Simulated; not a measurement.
## How the smearing shapes the phonons of CdAg (Pm-3m)

Does CdAg (Pm-3m) have a Kohn anomaly or a soft branch that a wide smearing hides?

Main program and level: unnamed code; DFT PBEsol, scalar-relativistic, plane waves, PAW.

Most raw output is cut from this account.

## (1) Starting point

It takes space group Pm-3m (No. 221, cubic). Conventional cell: a = 3.330 Å, b = 3.330 Å, c = 3.330 Å, α = 90.00°, β = 90.00°, γ = 90.00°. Nearest to Cd lie 8 Ag at 2.88 Å. Nearest to Ag lie 8 Cd at 2.88 Å. Farther neighbours are not listed.

Coordinates:

```cif
data_structure
_symmetry_space_group_name_H-M 'P 1'
_symmetry_Int_Tables_number 1
_cell_length_a 3.3300
_cell_length_b 3.3300
_cell_length_c 3.3300
_cell_angle_alpha 90.000
_cell_angle_beta 90.000
_cell_angle_gamma 90.000
_cell_volume 36.93
loop_
_atom_site_label
_atom_site_type_symbol
_atom_site_fract_x
_atom_site_fract_y
_atom_site_fract_z
_atom_site_occupancy
Cd1 Cd 0.50000 0.50000 0.50000 1
Ag2 Ag 0.00000 0.00000 0.00000 1
```

## (2) Relaxing cell and atoms

The structure is brought to rest under this functional.

Contents of input.yaml:

```yaml
crystal:
  lattice:
    - [3.33, 0.0, 0.0]
    - [0.0, 3.33, 0.0]
    - [0.0, 0.0, 3.33]
  atoms:
    - { symbol: Cd, position: [0.5, 0.5, 0.5] }
    - { symbol: Ag, position: [0.0, 0.0, 0.0] }
kpoints:
  mp_grid: { grid: [10, 10, 10] }
hamiltonian:
  xc: pbesol
scf:
  occupations: { method: gaussian, width: 0.1 }
output:
  forces: true
  stress: true
  eigenvalues: true
relax:
  adjacent_minimum: "off"
  f_tol: 0.005
  max_steps: 80
  cell: { stress_tol: 0.05 }
```

The run is started by

```
$ dft run input.yaml --threads 4 --pin off --max-ram 8192MiB --backend cpu --events-out ev --progress --plain --runs-dir out
```

It took 6.3 s on 4 threads of Arm Neoverse N1, shared host; peak memory 0.4 GiB; 22 s of CPU time.

Relaxation path:

| step | energy less that of the first step (eV) | largest force component (eV/Å) | pressure (GPa) | volume (Å³) |
| --- | --- | --- | --- | --- |
| 1 | 0.0000 | 0.0000 | -1.83 | 36.93 |
| 2 | -0.0002 | 0.0000 | 2.05 | 35.49 |
| 3 | -0.0044 | 0.0000 | -0.09 | 36.23 |
| 4 | -0.0044 | 0.0000 | 0.00 | 36.20 |
| 5 | -0.0042 | 0.0000 | 0.01 | 36.20 |

The log counts 1 steps on a newly chosen plane-wave basis, not all of them marked here; energy and pressure can jump at such steps. Relaxation step 2 was tried and not accepted.

| conventional cell, symmetrised | before | after | change |
| --- | --- | --- | --- |
| a (Å) | 3.330 | 3.308 | -0.7 % |
| b (Å) | 3.330 | 3.308 | -0.7 % |
| c (Å) | 3.330 | 3.308 | -0.7 % |
| volume (Å³/atom) | 18.46 | 18.10 | -2.0 % |

Final coordinates:

```xyz
2
Lattice="3.3080 0.0000 0.0000 0.0000 3.3080 0.0000 0.0000 0.0000 3.3080" Properties=species:S:1:pos:R:3 pbc="T T T"
Cd    1.6540    1.6540    1.6540
Ag    0.0000    0.0000    0.0000
```

Numbers from this step:

- pressure: 0.009026 GPa
- volume per atom: 18.10 Å³
- metallic on mesh: yes
- gap on the k-mesh: 0 eV

The largest force is now zero by symmetry and the largest stress component 0.0090 GPa, small enough for phonons.

## (3) Wavevectors along a line: Fermi–Dirac smearing of 0.1 eV

Each wavevector is solved by itself, so no interpolation smooths a dip of the branch.

Contents of input.yaml:

```yaml
crystal:
  lattice:
    - [3.3079759737, 0.0, 0.0]
    - [0.0, 3.3079759737, 0.0]
    - [0.0, 0.0, 3.3079759737]
  atoms:
    - { symbol: Cd, position: [0.5, 0.5, 0.5] }
    - { symbol: Ag, position: [0.0, 0.0, 0.0] }
kpoints:
  mp_grid: { grid: [16, 16, 16] }
hamiltonian:
  xc: pbesol
scf:
  occupations: { method: fermi_dirac, width: 0.1 }
output:
  eigenvalues: true
phonons:
  method: dfpt
  qpoints:
    - [0, 0, 0]
    - [0.0, 0.0625, 0.0]
    - [0.0, 0.1875, 0.0]
    - [0.0, 0.3125, 0.0]
    - [0.0, 0.4375, 0.0]
```

Elapsed: 9.9 min, on 4 threads; peak memory 2.6 GiB.

Each wavevector solved by linear response. Frequency against |q| along the line:

| \|q\| along the line (Å⁻¹) | mode 1 = mode 2 (cm⁻¹) | mode 3 (cm⁻¹) | mode 4 = mode 5 (cm⁻¹) | mode 6 (cm⁻¹) |
| --- | --- | --- | --- | --- |
| 0.000 | 0 | 0 | 138 | 138 |
| 0.119 | 15.0 | 19.8 | 137 | 138 |
| 0.356 | 42.8 | 55.8 | 131 | 138 |
| 0.594 | 66.1 | 84.6 | 120 | 134 |
| 0.831 | 86.3 | 104 | 105 | 128 |

## (4) Phonons along a line: Fermi–Dirac smearing of 0.25 eV

The smearing blurs the Fermi surface that screens the phonons; a Fermi–Dirac width is an electronic temperature.

Edit input.yaml of step 3 so:

```diff
@@ -13,3 +13,3 @@
 scf:
-  occupations: { method: fermi_dirac, width: 0.1 }
+  occupations: { method: fermi_dirac, width: 0.25 }
 output:
```

Wider smearing eases the sum over k-points of a metal but moves the result away from its zero-temperature value.

Elapsed: 10 min, on 4 threads; peak memory 2.7 GiB.

Each wavevector solved by linear response. Table of frequency by |q| along the line:

| \|q\| along the line (Å⁻¹) | mode 1 = mode 2 (cm⁻¹) | mode 3 (cm⁻¹) | mode 4 = mode 5 (cm⁻¹) | mode 6 (cm⁻¹) |
| --- | --- | --- | --- | --- |
| 0.000 | 0 | 0 | 138 | 138 |
| 0.119 | 14.9 | 19.7 | 137 | 138 |
| 0.356 | 42.5 | 56.1 | 131 | 138 |
| 0.594 | 65.9 | 85.1 | 120 | 134 |
| 0.831 | 86.3 | 104 | 105 | 127 |

Against step 3 (now smearing width 0.25 eV), the free energy moves by -21.7 meV an atom.

## (5) Wavevectors along a line: Fermi–Dirac smearing of 0.04 eV

Edit input.yaml of step 4 so:

```diff
@@ -13,3 +13,3 @@
 scf:
-  occupations: { method: fermi_dirac, width: 0.25 }
+  occupations: { method: fermi_dirac, width: 0.04 }
 output:
```

Narrower smearing comes nearer the zero-temperature value but asks more of the mesh.

Wall time 9.8 min (4 threads); peak memory 2.6 GiB; 38 min of CPU time.

Each wavevector solved by linear response. Frequency against |q| along the line:

| \|q\| along the line (Å⁻¹) | mode 1 = mode 2 (cm⁻¹) | mode 3 (cm⁻¹) | mode 4 = mode 5 (cm⁻¹) | mode 6 (cm⁻¹) |
| --- | --- | --- | --- | --- |
| 0.000 | 0 | 0 | 139 | 139 |
| 0.119 | 15.0 | 20.0 | 138 | 138 |
| 0.356 | 42.8 | 55.8 | 131 | 138 |
| 0.594 | 66.2 | 84.4 | 120 | 133 |
| 0.831 | 86.2 | 104 | 105 | 128 |

Against step 3 (now smearing width 0.04 eV), the free energy moves by +3.9 meV an atom.

## (6) Phonons along a line: Methfessel–Paxton smearing of 0.2 eV

Edit input.yaml of step 5 so:

```diff
@@ -13,3 +13,3 @@
 scf:
-  occupations: { method: fermi_dirac, width: 0.04 }
+  occupations: { method: methfessel_paxton, width: 0.2 }
 output:
```

The job ended after 9.9 min (4 threads; peak memory 2.6 GiB; 38 min of CPU time).

Each wavevector solved by linear response. Frequency against |q| along the line:

| \|q\| along the line (Å⁻¹) | mode 1 = mode 2 (cm⁻¹) | mode 3 (cm⁻¹) | mode 4 = mode 5 (cm⁻¹) | mode 6 (cm⁻¹) |
| --- | --- | --- | --- | --- |
| 0.000 | 0 | 0 | 138 | 138 |
| 0.119 | 15.0 | 19.9 | 138 | 138 |
| 0.356 | 42.8 | 55.7 | 131 | 138 |
| 0.594 | 66.2 | 84.3 | 120 | 134 |
| 0.831 | 86.2 | 104 | 105 | 128 |

Against step 3 (now occupations Methfessel-Paxton and smearing width 0.2 eV), the free energy moves by +4.5 meV an atom.

## (7) Smearing and the soft branch

The lowest frequency by |q| along the line:

| \|q\| along the line (Å⁻¹) | fermi dirac 0.1 eV, k 16x16x16 (cm⁻¹) | fermi dirac 0.25 eV, k 16x16x16 (cm⁻¹) | fermi dirac 0.04 eV, k 16x16x16 (cm⁻¹) | methfessel paxton 0.2 eV, k 16x16x16 (cm⁻¹) |
| --- | --- | --- | --- | --- |
| 0.000 | 0 | 0 | 0 | 0 |
| 0.119 | 15.0 | 14.9 | 15.0 | 15.0 |
| 0.356 | 42.8 | 42.5 | 42.8 | 42.8 |
| 0.594 | 66.1 | 65.9 | 66.2 | 66.2 |
| 0.831 | 86.3 | 86.3 | 86.2 | 86.2 |

## (8) Results

```yaml
phonon_run_of_the_rows_without_a_label_of_their_own: PBEsol, k 16×16×16
lowest_branch_at_the_last_solved_point_fermi_dirac_0p1_ev: 86.3 cm⁻¹ at |q| = 0.831 Å⁻¹
lowest_branch_at_the_last_solved_point_fermi_dirac_0p25_ev: 86.3 cm⁻¹ at |q| = 0.831 Å⁻¹
lowest_branch_at_the_last_solved_point_fermi_dirac_0p04_ev: 86.2 cm⁻¹ at |q| = 0.831 Å⁻¹
lowest_branch_at_the_last_solved_point_methfessel_paxton_0p2_ev: 86.2 cm⁻¹ at |q| = 0.831 Å⁻¹
```

What this shows: No branch softens by more than 4 % of the top frequency as the smearing narrows, so no anomaly that hangs on the smearing shows at these points. The line holds 5 wavevectors, so a narrow dip between them would be missed. Between Fermi–Dirac 0.25 eV and Fermi–Dirac 0.04 eV the largest change, with modes counted by rank of frequency, is in mode 6 at |q| = 0.594 Å⁻¹, from 134 to 133 cm⁻¹; the branches hardly feel the smearing. Where branches cross, a count by rank can hide a softening. At the narrowest width the k mesh may not resolve the Fermi surface, so part of the change can be mesh noise.

[Logs are printed without paths, hosts, clocks, repeated set-up lines and the standing remarks that a program may print on its own settings, such as how far it seeks lower states.]

[Hosts, paths, dates, database ids (printed as entryN), source tags and the programs' standing remarks are cut or masked in the printed files.]
